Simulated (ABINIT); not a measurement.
# AlN (P6_3mc): G0W0 in ABINIT against the wavefunction cutoff in GW

Aim: move the wavefunction cutoff in GW of a G0W0 run on AlN (P6_3mc) over a wide range.

Main program and level: ABINIT 10.8.3; LDA and many-body steps on it, plane waves.

The database entry behind the starting cell differs from later determinations by our own check (inner coordinate u about 0.002 short), so it need not match the best structure at ambient conditions.

### 1. Set-up

The structure is hexagonal, space group P6_3mc (No. 186). Conventional cell: a = 3.113 Å, b = 3.113 Å, c = 4.981 Å, α = 90.00°, β = 90.00°, γ = 120.00°. Nearest to Al lie 4 N at 1.89 Å. Nearest to N lie 4 Al at 1.89 Å. Farther neighbours and most contacts between anions are not listed.

The cell and positions come from the Crystallography Open Database and are kept as given unless a step says otherwise.

### 2. Screening, 3×3×2 mesh, 39 bands, screening to 130.6 eV

This step: ABINIT 10.8.3; RPA screening on LDA, plane waves, norm-conserving pseudopotentials.

The RPA dielectric matrix is built and inverted for each q.

run.abi reads:

```
acell 3*1.0 Angstrom
rprim 
  3.113000000011 -0.000000000003 0.000000000000
  -1.556500000003 2.695937081992 0.000000000000
  0.000000000000 0.000000000000 4.981000000000
ntypat 2
znucl 13 7
natom 4
typat 1 1 2 2
xred 
  0.333333333333 0.666666666667 0.000000000000
  0.666666666667 0.333333333333 0.500000000000
  0.333333333333 0.666666666667 0.380000000000
  0.666666666667 0.333333333333 0.880000000000
pp_dirpath "pseudos"
pseudos "Al.upf, N.upf"
ecut 36
ngkpt 3 3 2
nshiftk 1
shiftk 0 0 0
kptopt 1
chksymbreak 0
istwfk *1
occopt 1
irdwfk 1
optdriver 3
nband 39
ecuteps 4.8
inclvkb 2
awtr 1
symchi 1
ecutwfn 10.8
indata_prefix "in"
outdata_prefix "out"
tmpdata_prefix "tmp"
```

Started as:

```console
$ OMP_NUM_THREADS=1 mpirun -n 4 abinit run.abi > log
```

Output:

```text
.Version 10.8.3 of ABINIT. v10.8.2 released Aug 2026.

 Symmetries : space group P6_3 m c (#186); Bravais hP (primitive hexag.)
[... echo of the input left out ...]
== DATASET  1 ==================================================================
-   mpi_nproc: 4, omp_nthreads: 1 (-1 if OMP is not activated)

--- !DatasetInfo
iteration_state: {dtset: 1, }
dimensions: {natom: 4, nkpt: 6, mband: 39, nsppol: 1, nspinor: 1, nspden: 1, mpw: 494, }
cutoff_energies: {ecut:  10.8, pawecutdg:  -1.0, }
electrons: {nelect:   1.60000000E+01, charge:   0.00000000E+00, occopt:   1.00000000E+00, tsmear:   1.00000000E-02, }

 SCREENING: Calculation of the susceptibility and dielectric matrices

 Based on a program developped by R.W. Godby, V. Olevano, G. Onida, and L. Reining.
 Incorporated in ABINIT by V. Olevano, G.-M. Rignanese, and M. Torrent.
.Using double precision arithmetic ; gwpc =  8

[... cell and pseudopotentials left out ...]
--------------------------------------------------------------------------------

 ==== K-mesh for the wavefunctions ====
 Number of points in the irreducible wedge :     6
[... list of points left out ...]
 Together with 12 symmetry operations and time-reversal symmetry
 yields    18 points in the full Brillouin Zone.

 ==== Q-mesh for the screening function ====
 Number of points in the irreducible wedge :     6
[... list of points left out ...]
 Together with 12 symmetry operations and time-reversal symmetry
 yields    18 points in the full Brillouin Zone.

 setmesh: FFT mesh size selected  =    15x   15x   24
          total number of points  =         5400

 vcoul_init : cutoff-mode = AUXILIARY_FUNCTION
 q-points for optical limit:   1
     1)      0.000010    0.000020    0.000030

- screening: taking advantage of time-reversal symmetry
- Maximum band index for partially occupied states nbvw = 8
- Remaining bands to be divided among processors   nbcw = 31
- Number of bands treated by each node ~7

 Number of electrons calculated from density =   15.9225; Expected =   16.0000
 average of density, n =  0.056443
 r_s =    1.6172
 omega_plasma =   22.9172 [eV]

 calculating chi0 at frequencies [eV] :
  1    0.000000E+00    0.000000E+00
  2    0.000000E+00    2.291716E+01

--------------------------------------------------------------------------------
  q-point number  1        q = ( 0.000000, 0.000000, 0.000000) [r.l.u.]
--------------------------------------------------------------------------------
[... chi0 elements left out ...]
 For q-point:  0.000010 0.000020 0.000030
  dielectric constant =   5.2050
  dielectric constant without local fields =   5.6756

  Average fulfillment of the sum rule on Im[epsilon] for q-point    1 :     50.50  [%]
[... wings left out ...]
  q-point number  2        q = ( 0.333333, 0.000000, 0.000000) [r.l.u.]
--------------------------------------------------------------------------------
[... chi0 elements left out ...]
  Average fulfillment of the sum rule on Im[epsilon] for q-point    2 :     61.17  [%]

 [... 4 further q-points ...]
```

Wall time 2.5 s (4 MPI ranks of Arm Neoverse V1, shared host); peak memory 0.07 GiB; 9.7 s of CPU time.

This step gave:

| Item | Value |
| --- | --- |
| ε∞ with local fields, on this mesh, along the program's q direction | 5.205 |
| the same without local fields | 5.676 |
| plasma frequency | 22.92 eV |
| plane waves in the screening matrix | 135 |

Local fields lower ε∞ by 8 %. On a Γ-centred mesh this coarse the value itself is usually too large, while a short band sum pulls it down.

### 3. 10.8 Ha

This step: G0W0 on LDA, plane waves, norm-conserving pseudopotentials.

run.abi: that of step 2 with these lines changed.

```diff
@@ -25,8 +25,15 @@
 irdwfk 1
-optdriver 3
+optdriver 4
 nband 39
+gwcalctyp 0
+ecutsigx 10.8
+symsigma 1
+nkptgw 1
+kptgw 
+  0.0000000000 0.0000000000 0.0000000000
+bdgw 
+  6 10
 ecuteps 4.8
-inclvkb 2
-awtr 1
-symchi 1
+irdscr 1
+ppmodel 1
 ecutwfn 10.8
```

Output:

```text
.Version 10.8.3 of ABINIT. v10.8.2 released Aug 2026.

 Symmetries : space group P6_3 m c (#186); Bravais hP (primitive hexag.)
[... echo of the input left out ...]
== DATASET  1 ==================================================================
-   mpi_nproc: 4, omp_nthreads: 1 (-1 if OMP is not activated)

--- !DatasetInfo
iteration_state: {dtset: 1, }
dimensions: {natom: 4, nkpt: 6, mband: 39, nsppol: 1, nspinor: 1, nspden: 1, mpw: 494, }
cutoff_energies: {ecut:  10.8, pawecutdg:  -1.0, }
electrons: {nelect:   1.60000000E+01, charge:   0.00000000E+00, occopt:   1.00000000E+00, tsmear:   1.00000000E-02, }

 SIGMA: Calculation of the GW corrections

 Based on a program developped by R.W. Godby, V. Olevano, G. Onida, and L. Reining.
 Incorporated in ABINIT by V. Olevano, G.-M. Rignanese, and M. Torrent.
.Using double precision arithmetic ; gwpc =  8

[... cell and pseudopotentials left out ...]
--------------------------------------------------------------------------------

 ==== K-mesh for the wavefunctions ====
 Number of points in the irreducible wedge :     6
[... list of points left out ...]
 Together with 12 symmetry operations and time-reversal symmetry
 yields    18 points in the full Brillouin Zone.

 ==== Q-mesh for screening function ====
 Number of points in the irreducible wedge :     6
[... list of points left out ...]
 Together with 12 symmetry operations and time-reversal symmetry
 yields    18 points in the full Brillouin Zone.

 vcoul_init : cutoff-mode = AUXILIARY_FUNCTION
 q-points for optical limit:   1
     1)      0.000010    0.000020    0.000030
 setmesh: FFT mesh size selected  =    18x   18x   30
          total number of points  =         9720

 Number of electrons calculated from density =   15.9225; Expected =   16.0000
 average of density, n =  0.056443
 r_s =    1.6172
 omega_plasma =   22.9172 [eV]

 === KS Band Gaps ===
  >>>> For spin  1
   Minimum direct gap =   4.2550 [eV], located at k-point      :   0.0000  0.0000  0.0000
   Fundamental gap    =   4.2550 [eV], Top of valence bands at :   0.0000  0.0000  0.0000
                                       Bottom of conduction at :   0.0000  0.0000  0.0000
 SIGMA fundamental parameters:
 PLASMON POLE MODEL  1
 number of plane-waves for SigmaX                  487
 number of plane-waves for SigmaC and W            135
 number of plane-waves for wavefunctions           487
 number of bands                                    39
 number of independent spin polarizations            1
 number of spinorial components                      1
 number of k-points in IBZ                           6
 number of q-points in IBZ                           6
 number of symmetry operations                      12
 number of k-points in BZ                           18
 number of q-points in BZ                           18
 number of frequencies for dSigma/dE                 9
 frequency step for dSigma/dE [eV]                0.25
 number of omega for Sigma on real axis              0
 max omega for Sigma on real axis  [eV]           0.00
 zcut for avoiding poles [eV]                     0.10

 EPSILON^-1 parameters (SCR file):
 dimension of the eps^-1 matrix on file            135
 dimension of the eps^-1 matrix used               135
 number of plane-waves for wavefunctions           487
 number of bands                                    39
 number of q-points in IBZ                           6
 number of frequencies                               2
 number of real frequencies                          1
 number of imag frequencies                          1

 matrix elements of self-energy operator (all in [eV])

 Perturbative Calculation

--- !SelfEnergy_ee
iteration_state: {dtset: 1, }
kpoint     : [   0.000,    0.000,    0.000, ]
spin       : 1
KS_gap     :    4.255
QP_gap     :    5.451
Delta_QP_KS:    1.196
data: !SigmaeeData |
     Band     E0 <VxcDFT>   SigX SigC(E0)      Z dSigC/dE  Sig(E)    E-E0       E
        6   5.481 -16.559 -20.461   3.800   0.796  -0.256 -16.640  -0.081   5.400
        7   5.481 -16.559 -20.461   3.800   0.796  -0.256 -16.640  -0.081   5.400
        8   5.659 -16.596 -20.233   3.641   0.799  -0.252 -16.593   0.003   5.663
        9   9.914 -12.589  -7.648  -3.478   0.820  -0.220 -11.389   1.199  11.114
       10  12.222 -11.001  -5.534  -3.880   0.829  -0.207  -9.686   1.315  13.537

== END DATASET(S) ==============================================================
================================================================================

 -outvars: echo values of variables after computation  --------
           etotal      0.0000000000E+00
            nband          39
             nkpt           6
          spgroup         186
 [... the other variables as echoed above ...]

 Calculation completed.
```

Run time: 2.2 s. Hardware: 4 MPI ranks; peak memory 0.07 GiB; 8.7 s of CPU time.

This step gave:

```yaml
g0w0_gap_on_the_points_computed: 5.451 eV
starting_gap_on_the_mesh: 4.255 eV
k_of_the_valence_top: 0, 0, 0
k_of_the_conduction_bottom: 0, 0, 0
z_at_the_valence_top: 0.799
z_at_the_conduction_bottom: 0.82
least_direct_g0w0_gap_on_the_computed_points: 5.451 eV
```

### 4. Screening, 3×3×2 mesh, 39 bands, screening to 130.6 eV

This step: RPA screening on LDA, plane waves, norm-conserving pseudopotentials.

run.abi: that of step 3 with these lines changed.

```diff
@@ -25,16 +25,9 @@
 irdwfk 1
-optdriver 4
+optdriver 3
 nband 39
-gwcalctyp 0
-ecutsigx 10.8
-symsigma 1
-nkptgw 1
-kptgw 
-  0.0000000000 0.0000000000 0.0000000000
-bdgw 
-  6 10
 ecuteps 4.8
-irdscr 1
-ppmodel 1
-ecutwfn 10.8
+inclvkb 2
+awtr 1
+symchi 1
+ecutwfn 18
 indata_prefix "in"
```

Output:

```text
.Version 10.8.3 of ABINIT. v10.8.2 released Aug 2026.

 Symmetries : space group P6_3 m c (#186); Bravais hP (primitive hexag.)
[... echo of the input left out ...]
== DATASET  1 ==================================================================
-   mpi_nproc: 4, omp_nthreads: 1 (-1 if OMP is not activated)

--- !DatasetInfo
iteration_state: {dtset: 1, }
dimensions: {natom: 4, nkpt: 6, mband: 39, nsppol: 1, nspinor: 1, nspden: 1, mpw: 1061, }
cutoff_energies: {ecut:  18.0, pawecutdg:  -1.0, }
electrons: {nelect:   1.60000000E+01, charge:   0.00000000E+00, occopt:   1.00000000E+00, tsmear:   1.00000000E-02, }

 SCREENING: Calculation of the susceptibility and dielectric matrices

 Based on a program developped by R.W. Godby, V. Olevano, G. Onida, and L. Reining.
 Incorporated in ABINIT by V. Olevano, G.-M. Rignanese, and M. Torrent.
.Using double precision arithmetic ; gwpc =  8

[... cell and pseudopotentials left out ...]
--------------------------------------------------------------------------------

 ==== K-mesh for the wavefunctions ====
 Number of points in the irreducible wedge :     6
[... list of points left out ...]
 Together with 12 symmetry operations and time-reversal symmetry
 yields    18 points in the full Brillouin Zone.

 ==== Q-mesh for the screening function ====
 Number of points in the irreducible wedge :     6
[... list of points left out ...]
 Together with 12 symmetry operations and time-reversal symmetry
 yields    18 points in the full Brillouin Zone.

 setmesh: FFT mesh size selected  =    18x   18x   30
          total number of points  =         9720

 vcoul_init : cutoff-mode = AUXILIARY_FUNCTION
 q-points for optical limit:   1
     1)      0.000010    0.000020    0.000030

- screening: taking advantage of time-reversal symmetry
- Maximum band index for partially occupied states nbvw = 8
- Remaining bands to be divided among processors   nbcw = 31
- Number of bands treated by each node ~7

 Number of electrons calculated from density =   15.9905; Expected =   16.0000
 average of density, n =  0.056684
 r_s =    1.6149
 omega_plasma =   22.9660 [eV]

 calculating chi0 at frequencies [eV] :
  1    0.000000E+00    0.000000E+00
  2    0.000000E+00    2.296604E+01

--------------------------------------------------------------------------------
  q-point number  1        q = ( 0.000000, 0.000000, 0.000000) [r.l.u.]
--------------------------------------------------------------------------------
[... chi0 elements left out ...]
 For q-point:  0.000010 0.000020 0.000030
  dielectric constant =   5.0432
  dielectric constant without local fields =   5.5051

  Average fulfillment of the sum rule on Im[epsilon] for q-point    1 :     50.84  [%]
[... wings left out ...]
  q-point number  2        q = ( 0.333333, 0.000000, 0.000000) [r.l.u.]
--------------------------------------------------------------------------------
[... chi0 elements left out ...]
  Average fulfillment of the sum rule on Im[epsilon] for q-point    2 :     61.47  [%]

 [... 4 further q-points ...]
```

Elapsed: 2.9 s, on 4 MPI ranks; peak memory 0.08 GiB; 11 s of CPU time.

This step gave:

| Quantity | Value |
| --- | --- |
| ε∞ with local fields, on this mesh, along the program's q direction | 5.043 |
| the same without local fields | 5.505 |
| plasma frequency | 22.97 eV |
| plane waves in the screening matrix | 135 |

### 5. 18 Ha

The self-energy is evaluated for the states that the input lists, and the levels follow from it, in one-shot runs by the linearised quasiparticle equation.

This step: G0W0 on LDA, plane waves, norm-conserving pseudopotentials.

run.abi: that of step 4 with these lines changed.

```diff
@@ -25,8 +25,15 @@
 irdwfk 1
-optdriver 3
+optdriver 4
 nband 39
+gwcalctyp 0
+ecutsigx 18
+symsigma 1
+nkptgw 1
+kptgw 
+  0.0000000000 0.0000000000 0.0000000000
+bdgw 
+  6 10
 ecuteps 4.8
-inclvkb 2
-awtr 1
-symchi 1
+irdscr 1
+ppmodel 1
 ecutwfn 18
```

Output:

```text
.Version 10.8.3 of ABINIT. v10.8.2 released Aug 2026.

 Symmetries : space group P6_3 m c (#186); Bravais hP (primitive hexag.)
[... echo of the input left out ...]
== DATASET  1 ==================================================================
-   mpi_nproc: 4, omp_nthreads: 1 (-1 if OMP is not activated)

--- !DatasetInfo
iteration_state: {dtset: 1, }
dimensions: {natom: 4, nkpt: 6, mband: 39, nsppol: 1, nspinor: 1, nspden: 1, mpw: 1061, }
cutoff_energies: {ecut:  18.0, pawecutdg:  -1.0, }
electrons: {nelect:   1.60000000E+01, charge:   0.00000000E+00, occopt:   1.00000000E+00, tsmear:   1.00000000E-02, }

 SIGMA: Calculation of the GW corrections

 Based on a program developped by R.W. Godby, V. Olevano, G. Onida, and L. Reining.
 Incorporated in ABINIT by V. Olevano, G.-M. Rignanese, and M. Torrent.
.Using double precision arithmetic ; gwpc =  8

[... cell and pseudopotentials left out ...]
--------------------------------------------------------------------------------

 ==== K-mesh for the wavefunctions ====
 Number of points in the irreducible wedge :     6
[... list of points left out ...]
 Together with 12 symmetry operations and time-reversal symmetry
 yields    18 points in the full Brillouin Zone.

 ==== Q-mesh for screening function ====
 Number of points in the irreducible wedge :     6
[... list of points left out ...]
 Together with 12 symmetry operations and time-reversal symmetry
 yields    18 points in the full Brillouin Zone.

 vcoul_init : cutoff-mode = AUXILIARY_FUNCTION
 q-points for optical limit:   1
     1)      0.000010    0.000020    0.000030
 setmesh: FFT mesh size selected  =    20x   20x   36
          total number of points  =        14400

 Number of electrons calculated from density =   15.9905; Expected =   16.0000
[...]
number of q-points in IBZ                           6
 number of symmetry operations                      12
 number of k-points in BZ                           18
 number of q-points in BZ                           18
 number of frequencies for dSigma/dE                 9
 frequency step for dSigma/dE [eV]                0.25
 number of omega for Sigma on real axis              0
 max omega for Sigma on real axis  [eV]           0.00
 zcut for avoiding poles [eV]                     0.10

 EPSILON^-1 parameters (SCR file):
 dimension of the eps^-1 matrix on file            135
 dimension of the eps^-1 matrix used               135
 number of plane-waves for wavefunctions          1061
 number of bands                                    39
 number of q-points in IBZ                           6
 number of frequencies                               2
 number of real frequencies                          1
 number of imag frequencies                          1

 matrix elements of self-energy operator (all in [eV])

 Perturbative Calculation

--- !SelfEnergy_ee
iteration_state: {dtset: 1, }
kpoint     : [   0.000,    0.000,    0.000, ]
spin       : 1
KS_gap     :    4.255
QP_gap     :    5.542
Delta_QP_KS:    1.287
data: !SigmaeeData |
     Band     E0 <VxcDFT>   SigX SigC(E0)      Z dSigC/dE  Sig(E)    E-E0       E
        6   5.481 -16.807 -20.837   3.828   0.793  -0.261 -16.967  -0.160   5.321
        7   5.481 -16.807 -20.837   3.828   0.793  -0.261 -16.967  -0.160   5.321
        8   5.659 -16.896 -20.658   3.663   0.795  -0.258 -16.974  -0.079   5.580
        9   9.914 -12.712  -7.773  -3.465   0.819  -0.221 -11.505   1.208  11.122
       10  12.222 -11.060  -5.593  -3.872   0.828  -0.207  -9.739   1.321  13.543

== END DATASET(S) ==============================================================
================================================================================

 -outvars: echo values of variables after computation  --------
           etotal      0.0000000000E+00
            nband          39
             nkpt           6
          spgroup         186
 [... the other variables as echoed above ...]

 Calculation completed.
```

Elapsed: 2.3 s, on 4 MPI ranks; peak memory 0.08 GiB.

This step gave:

* G0W0 gap on the points computed: 5.542 eV
* starting gap on the mesh: 4.255 eV
* k of the valence top: 0, 0, 0
* k of the conduction bottom: 0, 0, 0
* Z at the valence top: 0.795
* Z at the conduction bottom: 0.819
* least direct G0W0 gap on the computed points: 5.542 eV

The gap on the mesh goes from 4.26 eV to 5.54 eV, a correction of +1.29 eV.

### 6. Screening, 3×3×2 mesh, 39 bands, screening to 130.6 eV

This step: RPA screening on LDA, plane waves, norm-conserving pseudopotentials.

run.abi: that of step 5 with these lines changed.

```diff
@@ -25,16 +25,9 @@
 irdwfk 1
-optdriver 4
+optdriver 3
 nband 39
-gwcalctyp 0
-ecutsigx 18
-symsigma 1
-nkptgw 1
-kptgw 
-  0.0000000000 0.0000000000 0.0000000000
-bdgw 
-  6 10
 ecuteps 4.8
-irdscr 1
-ppmodel 1
-ecutwfn 18
+inclvkb 2
+awtr 1
+symchi 1
+ecutwfn 27
 indata_prefix "in"
```

Output:

```text
.Version 10.8.3 of ABINIT. v10.8.2 released Aug 2026.

 Symmetries : space group P6_3 m c (#186); Bravais hP (primitive hexag.)
[... echo of the input left out ...]
== DATASET  1 ==================================================================
-   mpi_nproc: 4, omp_nthreads: 1 (-1 if OMP is not activated)

--- !DatasetInfo
iteration_state: {dtset: 1, }
dimensions: {natom: 4, nkpt: 6, mband: 39, nsppol: 1, nspinor: 1, nspden: 1, mpw: 1896, }
cutoff_energies: {ecut:  27.0, pawecutdg:  -1.0, }
[...]
--------------------------------------------------------------------------------
[... chi0 elements left out ...]
 For q-point:  0.000010 0.000020 0.000030
  dielectric constant =   5.0004
  dielectric constant without local fields =   5.4588

  Average fulfillment of the sum rule on Im[epsilon] for q-point    1 :     50.90  [%]
[... wings left out ...]
  q-point number  2        q = ( 0.333333, 0.000000, 0.000000) [r.l.u.]
--------------------------------------------------------------------------------
[... chi0 elements left out ...]
  Average fulfillment of the sum rule on Im[epsilon] for q-point    2 :     61.53  [%]

 [... 4 further q-points ...]
```

It took 3 s on 4 MPI ranks; peak memory 0.09 GiB; 12 s of CPU time.

Numbers from this step:

| Property | Result |
| --- | --- |
| ε∞ with local fields, on this mesh, along the program's q direction | 5.000 |
| the same without local fields | 5.459 |
| plasma frequency | 22.97 eV |
| plane waves in the screening matrix | 135 |

(Continued in part 2 of 2.)

[Paths, hosts, dates, memory and timing lines, banners, echoed tables and standing remarks are left out of the program output.]

[Logs are printed without paths, hosts, clocks, repeated set-up lines and the standing remarks that a program may print on its own settings, such as how far it seeks lower states.]

[Runs of the session that timed out or met a known fault of the program may be left out.]

[Hosts, paths, dates, database ids (printed as entryN), source tags and the programs' standing remarks are cut or masked in the printed files.]

[G0W0 gaps are taken among the corrected bands and points alone; a level outside them can change the order at an edge.]

[Where the unnamed code stands beside ABINIT at settings called matched, ABINIT's density can come from a denser mesh and the files from another edition; pairs whose starting gaps differed by over 0.03 eV were left out, so agreement reads better than it is.]
